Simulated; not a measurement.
# Charge state +2 of V_Al-V_N in AlN (F-43m), part 2 of 2

How does the lattice of AlN (F-43m) respond to V_Al-V_N at charge +2, and which states lie at the filling edge? The model is a cell of 54 host atoms with 1 Al and 1 N taken out.

Plane-wave PAW DFT, r2SCAN; relaxation and single points of a defect supercell at fixed charge in a uniform background.

So far: Starting point; Geometry, r2SCAN.

## (3) Single point

Level of this step: plane-wave PAW DFT, r2SCAN; single point of a charged defect supercell on the structure relaxed with r2SCAN; PAW set soft_1.

The relaxed structure is kept and the sampling changed to a 2×2×2 shifted mesh. This run also reports how far each state near the gap is spread.

The sampling is now a 2×2×2 shifted mesh.

Input file qp2.point/input.yaml:

```yaml
crystal:
  checkpoint: "../qp2.relax.run"
  host: checkpoint
total_charge: 2
basis:
  ecutwfc: 500
  xc_grid: 2
hamiltonian:
  xc: r2scan
  pseudopotentials: { kind: paw, paw: { folder: soft_1 } }
kpoints:
  mp_grid: { grid: [2, 2, 2], shift: [0.5, 0.5, 0.5] }
scf:
  occupations: { method: fermi_dirac, width: 0.01 }
  max_iter: 80
output:
  forces: true
  eigenvalues: true
  charged_corrections:
    epsilon: 4.64
    static_epsilon: 8.51
    defect_position: [0.375, 0.541667, 0.708333]
  eigenstates: { localisation: true }
  populations: true
checkpoint:
  read: "../qp2.relax.run"
  write: "../qp2.point.run"
  compress: false
  write_wavefunctions: false
  write_every: 100000
```

Started as:

```console
$ dft run input.yaml --threads 4 --pin off --max-ram 7536MiB --backend cpu --events-out ev --progress --plain --runs-dir out
```

Numbers of over 12 decimals in the logs are rounded to 6 here.

Log:

```text
[...]
crystal.checkpoint: the structure is that of <dir>, a `relax` run, at its step 6: its result, under r2scan at a charge of 2 e; 52 atoms read, 0 with a starting moment; crystal.structure_sha256 for this input is
[...]
Crystal: 52 atoms, lattice volume = 563.102 Å³
Basis set: ecut = 500 eV, 14331 PW (Γ), exchange–correlation on 144×144×144 points (8 copies of the dense FFT grid, shifted against one another)
Bands: 155, of which v1, the nominal top of the filled ones, is band 103 counted from 1 (102 counted from 0)
Symmetry: 1 space group operations
[...]
k-points: 4 of 8 (time reversal used)
[...]
Stability of the state it starts from, as read at its close in the unpolarized treatment: not read negative (Ritz values of 1 − χ₀K, real part plus size of imaginary part, from 1.1 to 1.7, by its mixing steps under no symmetry)
[...]
SCF iter  11: F=-24146.169103 eV  HF=-24146.169103 eV  |F-HF|=5.11e-8  |Δ(HF+E_count)|=   2.30e-8  Δρ=3.95e-6  dr2=9.61e-8  dr2_τ=1.01e-8  ethr=4.85e-11  ⟨swp⟩=16.0  Hψ=4422  notcnv=0
SCF 1 converged in 11 iterations: F = -24146.169103 eV  dr2 = 9.61e-8
[...]
SCF converged after 11 iterations
Free energy (F): -24146.169103 eV
[...]
Internal energy: -24146.169025 eV  (E = F + TS)
E sigma→0 (E₀):  -24146.169064 eV
Entropy (-TS):   -0.000078 eV (-0.001 meV/atom)
Fermi energy:    7.029050 eV
[...]
--- Forces (eV/Å), atoms counted from 1 ---
  atom   1  Al     0.03347687     0.02125118     0.05727562
  atom   2  N     -0.05254300    -0.02085636    -0.04494522
  [... 5 atoms left out ...]
  atom   8  N      0.01327686    -0.06601559    -0.07692942
  [... 9 atoms left out ...]
  atom  18  N     -0.00800930     0.30248136     0.22518395
  [... 6 atoms left out ...]
  atom  25  Al     0.01262152    -0.03595970     0.06235488
  [... 2 atoms left out ...]
  atom  28  N     -0.08367484    -0.06687401     0.04047122
  atom  29  Al     0.09652617     0.02573550     0.05395938
  [... 2 atoms left out ...]
  atom  32  Al     0.15030798     0.17135786    -0.02060526
  atom  33  N     -0.11855436    -0.14990424    -0.12375685
  atom  34  N      0.13384572    -0.04714757    -0.31001324
  [... 10 atoms left out ...]
  atom  45  Al     0.00693636     0.03501380    -0.01177141
  [... 3 atoms left out ...]
  atom  49  Al    -0.04901202    -0.10628767     0.04263082
  [... 3 atoms left out ...]
  max |Σ_I F_I| component: 1.86e-2 eV/Å
--- Charged-cell corrections in eV (Makov–Payne, q = +2.000 e, ε = 4.640 of the electrons, 8.510 with the ions) ---
[...]
E_corr1          = +2.170906  (monopole, q²α_M/2εL)
  F Makov-Payne    = n/a  (the rows are of the electrons' constant alone; dft place-levels tells what screens the charge)
[...]
--- Band table (eV) ---
[...]
[... further k-points left out ...]
--- Löwdin populations: 52 sites ---
  site symbol       q [e]
     0     Al      1.8625
     1      N      6.0345
  [... 5 atoms left out ...]
     7      N      6.0281
  [... 9 atoms left out ...]
    17      N      5.8341
  [... 6 atoms left out ...]
    24     Al      1.8187
  [... 2 atoms left out ...]
    27      N      6.0294
    28     Al      1.8182
  [... 2 atoms left out ...]
    31     Al      1.8558
    32      N      5.8526
    33      N      5.8810
  [... 10 atoms left out ...]
    44     Al      1.8212
  [... 3 atoms left out ...]
    48     Al      1.8628
  [... 3 atoms left out ...]
  spilling = 0.008013 (of n_electrons = 206.000000)
```

Wall time 46 s (4 threads of Arm Neoverse V1, shared host); peak memory 2.4 GiB.

Under r2SCAN at a 2×2×2 shifted mesh the largest force component on this structure is 0.31 eV/Å, so it isn't at rest in these settings.

States next to the filling edge at the first k-point, on the run's own zero (eigenstates.tsv). The participation number counts the atoms that a state is spread over, of 52; bands count from 0.

| spin | band | energy (eV) | occupation | participation | largest share on | share |
| --- | --- | --- | --- | --- | --- | --- |
| both | 97 | 5.860 | 2.00 | 23.4 | N34 | 0.11 |
| both | 98 | 5.872 | 2.00 | 19.1 | N34 | 0.13 |
| both | 99 | 5.931 | 2.00 | 21.2 | N34 | 0.10 |
| both | 100 | 6.091 | 2.00 | 24.9 | N14 | 0.07 |
| both | 101 | 6.109 | 2.00 | 22.3 | N50 | 0.08 |
| both | 102 | 6.922 | 2.00 | 4.2 | N34 | 0.44 |
| both | 103 | 7.133 | 0.00 | 4.4 | N18 | 0.34 |
| both | 104 | 8.655 | 0.00 | 8.5 | Al45 | 0.20 |
| both | 105 | 11.034 | 0.00 | 33.8 | Al29 | 0.06 |
| both | 106 | 11.242 | 0.00 | 31.1 | Al45 | 0.07 |
| both | 107 | 11.338 | 0.00 | 30.6 | Al29 | 0.10 |

Under r2SCAN at the first k-point of a 2×2×2 shifted mesh, the highest filled state is spread over 4 of 52 atoms, and the lowest empty one, 0.21 eV above it, is spread over 4 of 52 atoms.

Valence electrons by atom (Löwdin), nearest atoms first, with the excess over far atoms of the same element, which can also hold differences between inequivalent host sites (the log counts sites from 0):

| atom | distance from the centre (Å) | electrons | excess |
| --- | --- | --- | --- |
| N33 | 2.51 | 5.853 | -0.170 |
| N34 | 2.56 | 5.881 | -0.142 |
| N18 | 2.66 | 5.834 | -0.189 |
| Al45 | 2.68 | 1.821 | -0.038 |
| Al25 | 2.71 | 1.819 | -0.041 |
| Al29 | 2.71 | 1.818 | -0.041 |
| Al49 | 3.22 | 1.863 | 0.003 |
| N28 | 3.22 | 6.029 | 0.007 |

From the caveats of place-levels on the r2SCAN run of this state at a 2×2×2 shifted mesh, each cut to its opening words:

- charge +2: it parts from the run at its places by a charge that spreads by about 1.6 Å along one vector (1.3 Å or more is wide), by its potential at epsilon 4.64, taken [...]
- charge +2: its alignment with the host at atomic sites is doubtful: the mean over the far sites moves by -0.0785 eV from their farther parts to their nearer, more than [...]
- charge +2: its displacements don't fall off away from the defect: farther atoms stand 0.021 Å off the host's places

## (4) Summary of results

```yaml
charge: +2
total_moment: none, the run has no spin polarisation
energy_over_the_lowest_state_of_this_charge_uncorrected: 0.64 eV
energy_gained_in_the_first_finished_relaxation_of_this_state_as_set_up: 3.79 eV, from the randomly displaced start
largest_displacement_from_the_ideal_sites: 0.35 Å
atoms_nearest_to_the_centre: N 2.51, N 2.56, N 2.66, Al 2.68, Al 2.71, Al 2.71 Å
correction_by_place_levels_image_charge_and_alignment_r2scan: -0.03 eV
highest_filled_state_at_the_first_k_point: spread over 4 of 52 atoms
lowest_empty_state_at_the_first_k_point: 0.21 eV above it, spread over 4 of 52 atoms
```

What this shows: At charge +2 the cell relaxes by 3.79 eV from its start (a figure that depends in part on that start) in its first finished relaxation; after the last one (r2SCAN) atoms stand up to 0.35 Å from the ideal sites; at the first k-point the highest filled state is spread over 4 of 52 atoms and the lowest empty one lies 0.21 eV above it. place-levels (r2SCAN) holds charge +2 at 2 μB (lowest) and 0 μB (0.55 eV over the lowest), and puts (+2/+1) at 0.70 eV above the valence top, with a gap of 3.92 eV. Another run of this charge, with another spin or start, lies 0.64 eV lower under r2SCAN at a 2×2×2 shifted mesh, so this is not the ground state. The energy fell by 3.793 eV from the randomly displaced start; against the sites as typed, Al29 ends farthest off, by 0.35 Å, once the mean shift is taken out. Limits: r2SCAN makes the gap too small and tends to spread out bound carriers; force components of up to 0.31 eV/Å remain in a run at the final settings.

[Logs are printed without paths, hosts, clocks, repeated set-up lines and the standing remarks that a program may print on its own settings, such as how far it seeks lower states.]

[Hosts, paths, dates, database ids (printed as entryN), source tags and the programs' standing remarks are cut or masked in the printed files.]

[A defect's name tells the site on which it was built; relaxed atoms can leave that site.]

[For some hosts the program warned that the k-mesh of the response run may be too coarse for force constants and the static dielectric constant; such warnings are not shown here.]
